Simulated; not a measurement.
**NaBi (P4/mmm): converging λ and the resistivity**

Aim: find which meshes, smearing and cutoff the coupling and resistivity of NaBi (P4/mmm) need. The first relaxation steps of the session are not shown, so no cell shown is the starting entry, unless a step says so.

Method: DFT PBEsol, scalar-relativistic, plane waves, PAW.

The experiments to compare with:

“Superconducting properties and electronic structure of NaBi” (2014, arxiv:1403.3869) reports for NaBi, by low-temperature heat capacity fit (polycrystalline, slight decomposition to Bi possible): Sommerfeld coefficient γ (electronic specific heat coefficient, normal state in 500 Oe, per …) 3.4 ± 0.1 mJ/(mol K²).

## (1) The cell after earlier relaxation steps

The structure is tetragonal, space group P4/mmm (No. 123). Conventional cell: a = 3.381 Å, b = 3.381 Å, c = 4.841 Å, α = 90.00°, β = 90.00°, γ = 90.00°. Nearest to Na lie 4 Na at 3.38 Å and 8 Bi at 3.40 Å. Nearest to Bi lie 4 Bi at 3.38 Å and 8 Na at 3.40 Å. Farther neighbours are not listed.

## (2) Tight relaxation

Phonons are second derivatives about the minimum, so the remaining forces must be small: the thresholds are tightened. Earlier relaxation steps are not shown.

Input file input.yaml:

```yaml
crystal:
  lattice:
    - [3.3814033219, 0.0, 0.0]
    - [0.0, 3.3814033219, 0.0]
    - [0.0, 0.0, 4.8413209225]
  atoms:
    - { symbol: Na, position: [0.5, 0.5, 0.5] }
    - { symbol: Bi, position: [0.0, 0.0, 0.0] }
kpoints:
  mp_grid: { grid: [8, 8, 6] }
hamiltonian:
  xc: pbesol
scf:
  occupations: { method: methfessel_paxton, width: 0.2 }
output:
  forces: true
  stress: true
  eigenvalues: true
relax:
  adjacent_minimum: "off"
  f_tol: 0.001
  max_steps: 60
  cell: { stress_tol: 0.01 }
```

Launch:

```bash
$ dft run input.yaml --threads 4 --pin off --max-ram 10240MiB --backend cpu --events-out ev --progress --plain --runs-dir out
```

Numbers of over 12 decimals in the logs are rounded to 6 here.

The program printed:

```text
[the first part of the log is left out]
  E_xc         = -188.618872
  E_vxc        = -193.834330  (∫ρ·V_xc dr)
  E_paw        = -10763.123366  (= ΣΔE_a)
  E_vpaw       = -326.324941  (= ΣTr[D̂ρ^β])
  E_aug_tail   = -0.000495  (compensation charges beyond the density's cutoff)
  E_ewald      = -2040.118700
  E_core_change = 0.144446  (= ΣΔE_core)
  E_smearing   = -0.001347  (= −TS)
  E_closure    = 0.000000  (closes the sum)
  Σ components = -13718.519486   (vs F -13718.519486, Δ=0.00e0)
--- Forces (eV/Å), atoms counted from 1 ---
  atom   1  Na    -0.00000000    -0.00000000     0.00000000
  atom   2  Bi    -0.00000000     0.00000000     0.00000000
  max |Σ_I F_I| component: 7.10e-30 eV/Å
--- Stress (GPa, compression-positive) ---
       -0.006253       0.000000       0.000000
        0.000000      -0.006253       0.000000
        0.000000       0.000000      -0.008881
  P = ⅓ Tr σ = -0.0071 GPa (-0.071 kbar)
--- Band table (eV; the first three rows and the last of 60) ---
  k-point 0: bands = ["-44.3350", "-16.4161", "-16.4051", "-16.4051", "-14.7863", "-14.5837", "-14.5679", "-14.5230", "-14.5230", "-4.1704", "5.8063", "8.3049", "10.8782", "10.8782", "14.1655", "14.6693"]
  k-point 1: bands = ["-44.3350", "-16.4169", "-16.4053", "-16.4053", "-14.7863", "-14.5827", "-14.5679", "-14.5229", "-14.5229", "-4.1242", "4.9394", "9.6404", "10.9201", "10.9201", "14.2660", "14.8130"]
  k-point 2: bands = ["-44.3350", "-16.4186", "-16.4057", "-16.4057", "-14.7862", "-14.5806", "-14.5679", "-14.5226", "-14.5226", "-4.0273", "3.9411", "11.0077", "11.0077", "12.0318", "14.4902", "15.2442"]
  k-point 59: bands = ["-44.3298", "-16.4543", "-16.4543", "-16.4067", "-14.6961", "-14.5811", "-14.5811", "-14.4753", "-14.4635", "-0.8413", "5.4649", "5.4649", "7.6556", "10.8732", "11.4219", "11.4219"]
--- Relaxed structure (1 steps of the walk, 1 accepted, 1 SCFs on fresh bases) ---
  F+E_penalty+E_count = -13718.51948571 eV   max|allowed force component| = 3.155e-30 eV/Å   (the final SCF, on the basis selected at the relaxed cell)
  cell:  # Å, volume = 55.3551 Å³
    - [3.3814033219, 0.0, 0.0]
    - [0.0, 3.3814033219, 0.0]
    - [0.0, 0.0, 4.8413209225]
  atoms:
    - { symbol: Na, position: [0.5, 0.5, 0.5] }
    - { symbol: Bi, position: [0.0, 0.0, 0.0] }
```

Run time: 2.4 s. Hardware: 4 threads of Arm Neoverse V1, shared host; peak memory 0.38 GiB.

Little changed from the start: no atom moved by 0.005 Å and no cell edge by 0.1 %.

This step gave:

* pressure: -0.007129 GPa
* volume per atom: 27.68 Å³
* metallic on mesh: yes
* gap on the k-mesh: 0 eV

The largest force is now zero by symmetry and the largest stress component 0.0089 GPa, small enough for phonons.

## (3) Resistivity: k mesh 10×10×6

The k mesh carries the ground state and the response; it alone departs from the middle rung (q 2×2×2, k 6×6×4, scattering 12×12×8, Methfessel–Paxton 0.2 eV or Gaussian 0.15 eV for a magnet, default cutoff).

input.yaml, the sections that differ from step 2:

```yaml
kpoints:
  mp_grid: { grid: [10, 10, 6] }
output:
  eigenvalues: true
phonons:
  method: dfpt
  qmesh: [2, 2, 2]
  temperatures: { t_max: 1000, t_step: 50 }
  qpath:
    path:
      - [[0.0, 0.0, 0.0], [0.0, 0.5, 0.0], [0.5, 0.5, 0.0], [0.0, 0.0, 0.0], [0.0, 0.0, 0.5], [0.0, 0.5, 0.5], [0.5, 0.5, 0.5], [0.0, 0.0, 0.5]]
      - [[0.0, 0.5, 0.0], [0.0, 0.5, 0.5]]
      - [[0.5, 0.5, 0.0], [0.5, 0.5, 0.5]]
    npoints: 10
  electrical_resistivity:
    mesh: [12, 12, 8]
    temperatures: [20.0, 50.0, 80.0, 100.0, 150.0, 200.0, 273.0, 300.0, 400.0, 500.0, 600.0, 800.0]
  superconductivity: { mesh: [12, 12, 8], eliashberg_equations: false }
# crystal, hamiltonian, scf: as in step 2
# relax: removed
```

The program printed:

```text
[...]
Crystal: 2 atoms, lattice volume = 55.355 Å³
Basis set: ecut = 420 eV, 1065 PW (Γ), exchange–correlation on 48×48×72 points (8 copies of the dense FFT grid, shifted against one another)
Bands: 16, of which v1, the nominal top of the filled ones, is band 12 counted from 1 (11 counted from 0)
Symmetry: 16 space group operations
k-points: 84 of 600
[...]
SCF iter   1: F=—  HF=-13718.517821 eV  |F-HF|=—  |Δ(HF+E_count)|=         —  Δρ=5.19e-3  dr2=3.22e-2  ethr=1.77e-3  ⟨swp⟩=5.0  Hψ=5953  notcnv=0
[...]
SCF iter  11: F=-13718.504811 eV  HF=-13718.504811 eV  |F-HF|=1.27e-11  |Δ(HF+E_count)|=  1.09e-11  S|Δr|=    0.00e0  Δρ=5.35e-8  dr2=1.95e-12  ethr=1.00e-12  ⟨swp⟩=6.4  Hψ=6002  notcnv=0
SCF 1 converged in 11 iterations: F = -13718.504811 eV  dr2 = 1.95e-12
[...]
iter 1 solved again at ethr=2.68e-7 eV; its pass at ethr=3.10e-3 eV (dr2=6.44e-5 eV) is discarded
SCF iter   1: F=—  HF=-13718.504808 eV  |F-HF|=—  |Δ(HF+E_count)|=         —  Δρ=3.90e-7  dr2=2.24e-11  ethr=2.68e-7  ⟨swp⟩=3.5  Hψ=9983  notcnv=0
eigensolver tolerance schedule: the retry pair's looser diagonalisation over-reported the residual by 2875887.49 of it (diagonalisation noise at an unbounded share of the residual, at the tolerance the schedule requests for it); recorded, not acted on — ethr = c·dr2/N_el stays at c = 1.0e-1
[...]
SCF iter   2: F=—  HF=-13718.504811 eV  |F-HF|=—  |Δ(HF+E_count)|=   2.81e-6  S|Δr|=    0.00e0  Δρ=1.93e-7  dr2=5.72e-12  ethr=1.00e-12  ⟨swp⟩=4.1  Hψ=7535  notcnv=0
SCF iter   3: F=-13718.504811 eV  HF=-13718.504811 eV  |F-HF|=0.00e0  |Δ(HF+E_count)|=  1.09e-11  S|Δr|=    0.00e0  Δρ=1.27e-7  dr2=2.65e-12  ethr=1.00e-12  ⟨swp⟩=2.0  Hψ=2639  notcnv=0
SCF 2 converged in 3 iterations: F = -13718.504811 eV  dr2 = 2.65e-12
phonons: the bands overlap, so this run is a metal and interpolates without the dipole-dipole term. If the crystal is really an insulator or semiconductor, its LO-TO splitting is missing
NSCF: frozen V_eff on 84 k-points
[...]
DFPT response loops at q = (0, 0, 0) (fractional): preconditioner auto → Kerker (q_TF=auto, 2.374 Å⁻¹) (partly filled bands, converged f_vac=0.000); β = 1.00, the filter's whole step (`scf.mixing.beta` (0.50) is not read by the response loops under this deck's `scf.mixing.preconditioner`; to damp them name `kerker` or `kerker_dos`, under which they read `scf.mixing.beta`, and type it under 1.00, their step now; both keys bind the ground state too); Broyden in place of MSR1
[...]
SCF iter   1: F=—  HF=-13718.517821 eV  |F-HF|=—  |Δ(HF+E_count)|=         —  Δρ=5.19e-3  dr2=3.22e-2  ethr=1.77e-3  ⟨swp⟩=5.0  Hψ=5953  notcnv=0
[...]
SCF iter  11: F=-13718.504811 eV  HF=-13718.504811 eV  |F-HF|=3.64e-12  |Δ(HF+E_count)|=  1.09e-11  S|Δr|=    0.00e0  Δρ=5.35e-8  dr2=1.95e-12  ethr=1.00e-12  ⟨swp⟩=2.5  Hψ=2743  notcnv=0
SCF 3 converged in 11 iterations: F = -13718.504811 eV  dr2 = 1.95e-12
[...]
SCF converged after 11 iterations
Stability not checked: this state was not tested for a lower state beside it, because cold or Methfessel-Paxton smearing, or corrected tetrahedra, fill the levels in a way that the test cannot read (fill_not_monotonic; see scf.lower_state_search)
Free energy (F): -13718.504811 eV
[...]
Internal energy: -13718.503085 eV  (E = F + TS)
E sigma→0 (E₀):  -13718.504380 eV
Entropy (-TS):   -0.001726 eV (-0.863 meV/atom)
Fermi energy:    7.702969 eV
[...]
--- Band table (eV; the first three rows and the last of 84) ---
  k-point 0: bands = [... 8 lower, -14.5099, -4.1597, 5.8054, 8.2954, 10.8904, 10.8904, 14.1743, 14.6744]
  k-point 1: bands = [... 8 lower, -14.5097, -4.1133, 4.9357, 9.6337, 10.9325, 10.9325, 14.2749, 14.8181]
  k-point 2: bands = [... 8 lower, -14.5094, -4.0160, 3.9357, 11.0208, 11.0208, 12.0273, 14.4992, 15.2497]
  k-point 83: bands = [... 8 lower, -14.4511, -0.8304, 5.4796, 5.4796, 7.6469, 10.8864, 11.4151, 11.4151]
--- Phonons (Γ-DFPT): 4 representative perturbations + reference (Σ response iterations 16) ---
  ASR residual: 3.324e-5 → 0.000e0 eV/Å²; symmetrization residual: 2.100e-7 eV/Å²
  ASR residual per site (eV/Å²): 2.54e-5 3.32e-5
  Γ frequencies (cm⁻¹): 0.00 0.00 0.00 104.72 104.72 162.49
--- Phonons (arbitrary-q DFPT): 6 irreducible q on the 2×2×2 mesh ---
  q = [0.0000, 0.0000, 0.0000] (star 1, of the zone-centre solve; hermiticity 2.09e-7, symmetrization 4.18e-12): -0.00 -0.00 0.00 104.72 104.72 162.49
  q = [0.0000, 0.0000, -0.5000] (star 1, 4 solved perturbations in 456 linear systems a pass and spin channel, the states on 144 of 600 k-point pairs; hermiticity 2.09e-13, symmetrization 1.18e-11): 33.56 33.56 57.65 96.86 96.86 151.07
  q = [0.0000, -0.5000, 0.0000] (star 2, 6 solved perturbations on 144 of 600 k-point pairs; hermiticity 5.07e-11, symmetrization 2.50e-11): 42.48 47.64 56.93 87.84 144.78 171.13
[...]
sum rule: each row above includes the acoustic sum rule's correction from the zone centre's row sums; it moved no ω² by more than (0.55 cm⁻¹)²
  mesh force constants: q→R imaginary residual 1.82e-17; ASR residual 3.324e-5 → 0.000e0 eV/Å²; symmetrization residual 6.661e-16 eV/Å²
  interpolated dispersion: 93 rows × 6 modes
  density of states and harmonic sums: on the 18×18×14 q-mesh, interpolated from the force constants of a 2×2×2 supercell (no non-analytic term)
  largest difference from the sums on the solved wave vectors: F 1.04e-1 eV, S 1.36e-4 and C_V 3.23e-5 eV/K
  zero-point energy: 0.033581 eV/cell   skipped modes (ω ≤ 0): 3   left out of the sums: 1.10e-4 of the cell's modes: C_V's classical limit lies that fraction below 3 k_B per atom; for a crystal, a wire or a layer, F and S can be off by more, and a phonons.interpolated_qmesh denser along its periods is the remedy for the sampling
--- Electrical resistivity: potentials and phonons of a 2×2×2 supercell ---
  scattering by harmonic phonons alone, with no dipole-dipole term; scattering by other electrons, impurities, surfaces and spin disorder is left out, and so is spin–orbit coupling
  the resistivity is that of a variational response, whose dependence on the energy is improved iteratively
  at the Fermi level of each mesh (of a tensor a third of its trace):
           mesh   spin    states/(eV spin)  plasma energy (eV)         λ      λ_tr    ħω_log (meV)
        12×12×8                     0.3312              6.7698    0.7266    0.9757           5.319
          6×6×4                     0.3646              6.5887    0.7661    1.0067           5.195
  resistivity on the deck's mesh, µΩ·cm:
     T (K)       trace/3  mesh converged            xx            yy            zz    lowest order   relaxation time
     20.00     8.3786e-1              no     5.1534e-1     5.1534e-1      1.4829e0        1.1151e0         7.6765e-1
     50.00      4.6272e0              no      2.8978e0      2.8978e0      8.0861e0        5.0108e0          4.0398e0
     80.00      8.1587e0              no      5.0477e0      5.0477e0      1.4380e1        8.7368e0          7.1655e0
    100.00      1.0445e1              no      6.4364e0      6.4364e0      1.8462e1        1.1164e1          9.1939e0
    150.00      1.6061e1              no      9.8505e0      9.8505e0      2.8481e1        1.7142e1          1.4174e1
    200.00      2.1618e1              no      1.3232e1      1.3232e1      3.8391e1        2.3071e1          1.9099e1
    273.00      2.9708e1              no      1.8150e1      1.8150e1      5.2824e1        3.1721e1          2.6266e1
    300.00      3.2701e1              no      1.9967e1      1.9967e1      5.8169e1        3.4927e1          2.8918e1
    400.00      4.3810e1              no      2.6698e1      2.6698e1      7.8032e1        4.6855e1          3.8764e1
    500.00      5.4962e1              no      3.3436e1      3.3436e1      9.8014e1        5.8880e1          4.8654e1
    600.00      6.6151e1              no      4.0185e1      4.0185e1      1.1808e2        7.1000e1          5.8586e1
    800.00      8.8640e1              no      5.3743e1      5.3743e1      1.5843e2        9.5497e1          7.8568e1
  mean free path at 20 K (of a tensor a third of its trace): 275 nm by what each carries, 216 by the Fermi surface alone
  Hall coefficient in a weak field at 20 K (a third of the trace): 1.782e-10 m³/C (how far it moves between the two finest meshes is not known); by each state's relaxation time: 1.561e-10 m³/C; by a constant relaxation time: 4.660e-11 m³/C
[...]
the resistivity times a path that all electrons share, by the Fermi surface of the deck's mesh alone (a third of the trace): 1.861e-15 Ω·m²
  not converged in the mesh (λ; λ_tr; the resistivity at 20 K by 23.64 %; the resistivity at 50 K by 26.43 %; the resistivity at 80 K by 27.00 %; the resistivity at 100 K by 27.10 %; the resistivity at 150 K by 27.05 %; the resistivity at 200 K by 26.88 %; the resistivity at 273 K by 26.59 %; the resistivity at 300 K by 26.48 %; the resistivity at 400 K by 26.11 %; the resistivity at 500 K by 25.89 %; the resistivity [...]
  vibrations of 8 cells: unjudged by the run; compare a larger repeat
  the changes of the potential over all sites missed a rigid shift's by 0.00 % (the site terms' by 0.23 %)
  between the force constants' wavevectors the phonons are obtained by Fourier interpolation alone: along a vector of fewer than three repeats the shortest translation of the supercell is 6.763 Å, and under 8.454 Å the phonon self-energy is left out by default: enlarge phonons.supercell (under dfpt, phonons.qmesh)
--- Superconductivity: potentials and phonons of a 2×2×2 supercell ---
  pairing by harmonic phonons, in the closed forms alone; spin fluctuations are left out, and so is spin–orbit coupling
           mesh         λ    ħω_log (meV)  μ* declared at (meV)
        12×12×8    0.7266           5.319                6.232
          6×6×4    0.7661           5.195                6.000
  λ by the species' shares of the modes' patterns: Na 0.0467, Bi 0.6799
  transition temperature on the deck's mesh (K), isotropic and anisotropic, restricted to the Fermi surface (FSR) and over the full bandwidth (FBW), and the last with the density of states resolved in a narrower window:
        μ*   McMillan   Allen–Dynes      iso. FSR      iso. FBW    aniso. FSR    aniso. FBW  narrow window
      0.08      2.716         2.834             -             -             -             -              -
      0.10      2.346         2.438             -             -             -             -              -
      0.12      1.995         2.067             -             -             -             -              -
      0.13      1.827         1.890             -             -             -             -              -
      0.14      1.666         1.721             -             -             -             -              -
      0.16      1.362         1.404             -             -             -             -              -
      0.20      0.841         0.863             -             -             -             -              -
  not judged without the Eliashberg equations: between neighbouring meshes, the two finest first, λ moves by 5.44 %
  vibrations of 8 cells: unjudged by the run; compare a larger repeat
[...]
```

Wall time 1.7 min (4 threads); peak memory 0.72 GiB.

Numbers from this step:

```
zero point energy                                                              : 0.03358 eV/cell
share of imaginary modes in the plain interpolation between solved wavevectors : 0
highest frequency, solved or plainly interpolated                              : 171.1 cm⁻¹
Debye temperature (second moment)                                              : 193 K
resistivity at 300 K                                                           : 32.7 μΩ cm, mean of the axes
coupling constant λ                                                            : 0.7266
density of states at the Fermi level                                           : 0.3312 states/eV a spin and cell
log mean phonon energy ħω_log                                                  : 5.319 meV
transport coupling constant λ_tr                                               : 1.187, 1.187, 0.5529 (xx, yy, zz)
Drude plasma energy                                                            : 7.944, 7.944, 3.358 eV (xx, yy, zz)
resistivity times mean free path                                               : 10.77, 10.77, 34.29 × 10⁻¹⁶ Ω m² (xx, yy, zz)
second-moment phonon energy ħω₂                                                : 6.232 meV
coupling λ by branch                                                           : 0.339, 0.213, 0.146, 0.00597, 0.0112, 0.0112 (branches by rank of frequency)
```

Solved on the 2×2×2 mesh alone; all other wavevectors are interpolated. The phonon branches at the labelled points (cm⁻¹):

```csv
point,branch 1,branch 2,branch 3,branch 4,branch 5,branch 6
Γ,0,0,0,105,105,162
halfway,28,37,38,97,141,154
X,42,48,57,88,145,171
halfway,40,41,59,132,143,167
M,37,37,60,141,164,164
halfway,33,42,49,135,138,149
Γ,0,0,0,105,105,162
halfway,23,23,39,101,101,157
Z,34,34,58,97,97,151
halfway,33,41,53,93,139,152
R,31,47,53,89,152,170
halfway,41,48,49,130,146,166
A,43,50,50,139,161,161
halfway,36,46,49,133,136,149
Z,34,34,58,97,97,151
jump to X,42,48,57,88,145,171
halfway,40,45,55,88,149,171
R,31,47,53,89,152,170
jump to M,37,37,60,141,164,164
halfway,44,44,52,140,162,162
A,43,50,50,139,161,161
```

The phonon branches as a text plot (rows in cm⁻¹):

```
    168 |     *******                   *****           *****
    160 |*** *      ****    *****      *     ****            ****
    153 |   *      *    * **     **********      *  ****   **
    146 |    ******     **            *    ***    **    ***
    139 |          *****                     *******         ****
    132 |  *      *                         *      *
    125 |                 *          *              *
    118 |        *         *        *      *         *
    111 | *                 *                        **
    103 |**                  ****                     *
     96 |  **   *                *****    *            *
     89 |    ***                      ****              *****
     82 |
     75 |
     68 |
     61 |       *********                                    *
     53 |     **         *       **********   ****  ********* * *
     46 |   *****                     ***************   *****  **
     39 |   ***************     *   **     **     ** ** * *  **
     32 |  **            ***     **********         ****   **
     25 |  *               **   *
     18 | *                 *  *
     11 |**                  * *
      4 |*                    *
         Γ     X     M        Γ   Z      R     A       Z|X R|M  A
```

The Eliashberg function α²F has structure finer than the step of the table below, so its rows give means over 1 meV, whole bins alone (the curve runs from 0.083 to 21.1 meV). Peaks (meV: height): α²F 5.1: 1.16, 6.5: 0.557; α²F tr 5.1: 1.76.

Eliashberg function α²F against phonon energy; means over each step:

```csv
phonon energy (meV),α²F,α²F tr
1,5.2e-4,2.2e-4
2,0.00712,0.00319
3,0.0241,0.0145
4,0.245,0.362
5,0.851,1.29
6,0.450,0.576
7,0.224,0.197
8,8.5e-4,8.3e-4
9,0,0
10,0,0
11,4.5e-4,4.1e-4
12,0.00453,0.00441
13,0.0110,0.00787
14,0.0117,0.00762
15,0.0143,0.00870
16,0.0136,0.00848
17,0.0195,0.0126
18,0.0492,0.0425
19,0.0726,0.0662
20,0.0319,0.0212
```

Resistivity, by row:

```csv
T (K),ρ_xx (μΩ cm),ρ_yy,ρ_zz,"ρ by Ziman's lowest order, mean","ρ by relaxation times, mean",within 2 % of the coarser mesh
20,0.5153,0.5153,1.483,1.115,0.7676,no
50,2.898,2.898,8.086,5.011,4.04,no
80,5.048,5.048,14.38,8.737,7.166,no
100,6.436,6.436,18.46,11.16,9.194,no
150,9.85,9.85,28.48,17.14,14.17,no
200,13.23,13.23,38.39,23.07,19.1,no
273,18.15,18.15,52.82,31.72,26.27,no
300,19.97,19.97,58.17,34.93,28.92,no
400,26.7,26.7,78.03,46.85,38.76,no
500,33.44,33.44,98.01,58.88,48.65,no
600,40.18,40.18,118.1,71,58.59,no
800,53.74,53.74,158.4,95.5,78.57,no
```

(Part 1 of 7 ends here.)

[Logs are printed without paths, hosts, clocks, repeated set-up lines and the standing remarks that a program may print on its own settings, such as how far it seeks lower states.]

[Hosts, paths, dates, database ids (printed as entryN), source tags and the programs' standing remarks are cut or masked in the printed files.]
